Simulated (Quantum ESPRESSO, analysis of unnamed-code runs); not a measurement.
# Vibrations at H_P in AlP (F-43m) from displaced atoms (Quantum ESPRESSO), part 2 of 2

Aim: the highest vibrational modes at H_P in AlP (F-43m), charge +1, from forces under small displacements. Model: a cell of 54 host atoms with 1 P taken out and 1 H put in.

Quantum ESPRESSO 7.5; Quantum ESPRESSO plane-wave DFT, LDA, GBRV 1.5 LDA potentials; relaxation and finite-displacement force constants of a defect supercell.

So far: The structure; Relaxation.

## 2. Relaxation (continued)

Level of this step: Quantum ESPRESSO plane-wave DFT, LDA, GBRV 1.5 LDA potentials; relaxation of all atoms of a defect supercell at fixed charge in a uniform background (Quantum ESPRESSO).

The steps of the relaxation (22 of 43):

```csv
step,energy less that of the first step (eV)
0,0.0000
2,-0.2336
4,-0.2786
6,-0.3053
8,-0.3364
10,-0.3630
12,-0.4136
14,-0.5078
16,-0.6535
18,-0.8250
20,-0.8943
22,-0.9202
24,-0.9356
26,-0.9488
28,-0.9589
30,-0.9671
32,-0.9714
34,-0.9731
36,-0.9741
38,-0.9749
40,-0.9755
42,-0.9758
```

The atoms that moved most (Å):

```csv
atom,dx,dy,dz,length
Al27,-0.509,-0.530,-0.530,0.906
H28,-0.005,-0.006,0.762,0.762
Al29,0.238,0.256,-0.262,0.437
Al33,-0.048,0.067,0.113,0.140
P40,0.087,-0.091,0.020,0.127
Al25,0.051,0.050,-0.076,0.104
Al45,0.064,-0.039,0.069,0.102
P10,0.056,-0.042,-0.074,0.102
```

From the first step to the last the energy fell by 0.976 eV, and the largest move was 0.91 Å (Al27).

## 3. Displaced atoms

Forces at +u and −u give one row of force constants by a central difference; the threshold is tighter, since small differences of forces are read.

8 atoms, the light atom and those nearest to it (H28, Al29, P32, Al33, P34, P44, Al45 and P46) are moved by ±0.015 Å along x, y and z, one at a time: 48 runs. The first:

Contents of pw.in:

```
&CONTROL
  calculation = 'scf'
  prefix = 'pwscf'
  outdir = './tmp'
  pseudo_dir = './pseudo'
  tprnfor = .true.
  disk_io = 'low'
/
&SYSTEM
  ibrav = 0
  nat = 54
  ntyp = 3
  ecutwfc = 45
  ecutrho = 360
  nbnd = 114
  occupations = 'smearing'
  smearing = 'fd'
  degauss = 0.00073499
  nspin = 2
  starting_magnetization(1) = 0.1667
  starting_magnetization(2) = 0.1
  starting_magnetization(3) = 0.5
  tot_magnetization = 1
  tot_charge = 1
  nosym = .true.
/
&ELECTRONS
  conv_thr = 1d-09
  electron_maxstep = 100
  mixing_beta = 0.3
  startingpot = 'file'
  startingwfc = 'file'
/
ATOMIC_SPECIES
Al    26.9815 al_lda_v1.uspp.F.UPF
P     30.9738 p_lda_v1.5.uspp.F.UPF
H      1.0080 h_lda_v1.4.uspp.F.UPF
CELL_PARAMETERS angstrom
   0.0000000000    8.1492008481    8.1492008481
   8.1492008481    0.0000000000    8.1492008481
   8.1492008481    8.1492008481    0.0000000000
ATOMIC_POSITIONS crystal
Al    -0.0009103832   -0.0015569730    0.0019575458
P      0.0823236841    0.0816344864    0.0855870787
[... 13 atom lines left out ...]
P      0.0946514159    0.7415158459    0.4151226217
[... 10 atom lines left out ...]
Al     0.3007276864    0.3000786675    0.3036731195
H      0.4629361092    0.4637186979    0.3703090478
Al     0.3175172790    0.3169192703    0.7118749446
[... 3 atom lines left out ...]
Al     0.3472708190    0.6635218619    0.3282652432
[... 11 atom lines left out ...]
Al     0.6641840951    0.3465830384    0.3282099831
[... 8 atom lines left out ...]
P      0.7537808902    0.7530604556    0.7441426970
K_POINTS gamma
```

Command:

```sh
$ OMP_NUM_THREADS=1 mpirun -n 4 pw.x -in pw.in > pw.out
```

What it wrote:

```text
[shortened: banners, details of potentials and solvers, and blank lines are left out]
[banner, memory and clock lines left out]
     gamma-point specific algorithms are used
     bravais-lattice index     =            0
     lattice parameter (alat)  =      21.7785  a.u.
     unit-cell volume          =    7304.1833 (a.u.)^3
     number of atoms/cell      =           54
     number of atomic types    =            3
     number of electrons       =       211.00 (up: 106.00, down: 105.00)
     number of Kohn-Sham states=          114
     kinetic-energy cutoff     =      45.0000  Ry
     charge density cutoff     =     360.0000  Ry
     scf convergence threshold =      1.0E-09
     mixing beta               =       0.3000
     number of iterations used =            8  plain     mixing
     Exchange-correlation=  SLA  PZ   NOGX NOGC
                           (   1   1   0   0   0   0   0)
     crystal axes: (cart. coord. in units of alat)
[...]
total energy              =    -586.92375768 Ry
     estimated scf accuracy    <       0.00055971 Ry
     total magnetization       =     1.00 Bohr mag/cell
[...]
iteration # 11     ecut=    45.00 Ry     beta= 0.30
[...]
k = 0.0000 0.0000 0.0000 ( 18655 PWs)   bands (ev):
    -6.7259  -5.7189  -5.6822  -5.6595  -5.6352  -5.6010  -5.5967  -5.5711
[...]
k = 0.0000 0.0000 0.0000 ( 18655 PWs)   bands (ev):
    -6.7117  -5.6999  -5.6663  -5.6440  -5.6191  -5.5927  -5.5914  -5.5586
[...]
the spin up/dw Fermi energies are     6.3657    5.5540 ev
!    total energy              =    -586.92377536 Ry
     estimated scf accuracy    <          2.7E-10 Ry
[...]
total magnetization       =     1.00 Bohr mag/cell
     absolute magnetization    =     1.05 Bohr mag/cell
     convergence has been achieved in  11 iterations
     Forces acting on atoms (cartesian axes, Ry/au):
     atom    1 type  1   force =    -0.00011292   -0.00009269    0.00004623
[...]
Total force =     0.002102     Total SCF correction =     0.000035
```

Force on H28 when it is itself moved (eV/Å):

```csv
move,Fx,Fy,Fz
−x,0.0315,-0.0035,0.0032
+x,-0.0190,0.0047,0.0002
−y,0.0022,0.0259,0.0036
+y,0.0104,-0.0248,-0.0001
−z,0.0078,0.0024,0.0277
+z,0.0048,-0.0013,-0.0235
```

## 4. The modes

The force constants among the moved atoms are symmetrised, corrected on the diagonal by the sum over all atoms, weighted by the masses and diagonalised.

Frequencies (cm⁻¹): 164, 168, 181, 188, 192, 254, 285, 290, 302, 308, 315, 324, 331, 332, 341, 375, 384, 390, 395, 439, 440, 610, 700, 732.

The highest, neighbours within 1.3 cm⁻¹ together:

```csv
mode (cm⁻¹),modes,mostly on,share
732,1,H28,0.98
700,1,H28,0.97
610,1,H28,0.96
439,2,2 Al atoms,0.56
395,1,4 P atoms,0.55
390,1,3 Al atoms,0.57
384,1,Al29,0.99
375,1,Al29,0.85
```

With one mass changed (modes that lie mostly on that atom and can be followed):

```csv
atom,new mass (u),mode (cm⁻¹),with the new mass (cm⁻¹),old over new
H28,2.014,732,523,1.398
H28,2.014,700,504,1.389
```

## 5. What came out

| Quantity | Value |
| --- | --- |
| atoms displaced | 8 |
| highest modes | 732, 700, 610, 439 (2 modes) cm⁻¹ |
| highest mode lies on | H28, share 0.98 |

What this shows: The highest mode lies at 732 cm⁻¹, with a share of 0.98 on H28. In the relaxed cell the nearest neighbours of H28 are Al45 at 1.95 Å, Al33 at 1.95 Å and Al29 at 3.29 Å. A mass of 2.01 u on H28 moves the 732 cm⁻¹ mode to 523 cm⁻¹, a ratio of 1.398 against 1.414 for the atom alone on a fixed wall. The host's spectrum isn't part of this session; modes inside it are discrete here only because the other atoms are held. Limits: harmonic modes at zero temperature, one cell at the zone centre, and LDA's own bond lengths, which move frequencies by a few per cent; hydrogen in a bridge or a short hydrogen bond is strongly anharmonic, and modes on the outer displaced atoms depend on the cut.

[Logs are printed without paths, hosts, clocks, repeated set-up lines and the standing remarks that a program may print on its own settings, such as how far it seeks lower states.]

[Hosts, paths, dates, database ids (printed as entryN), source tags and the programs' standing remarks are cut or masked in the printed files.]
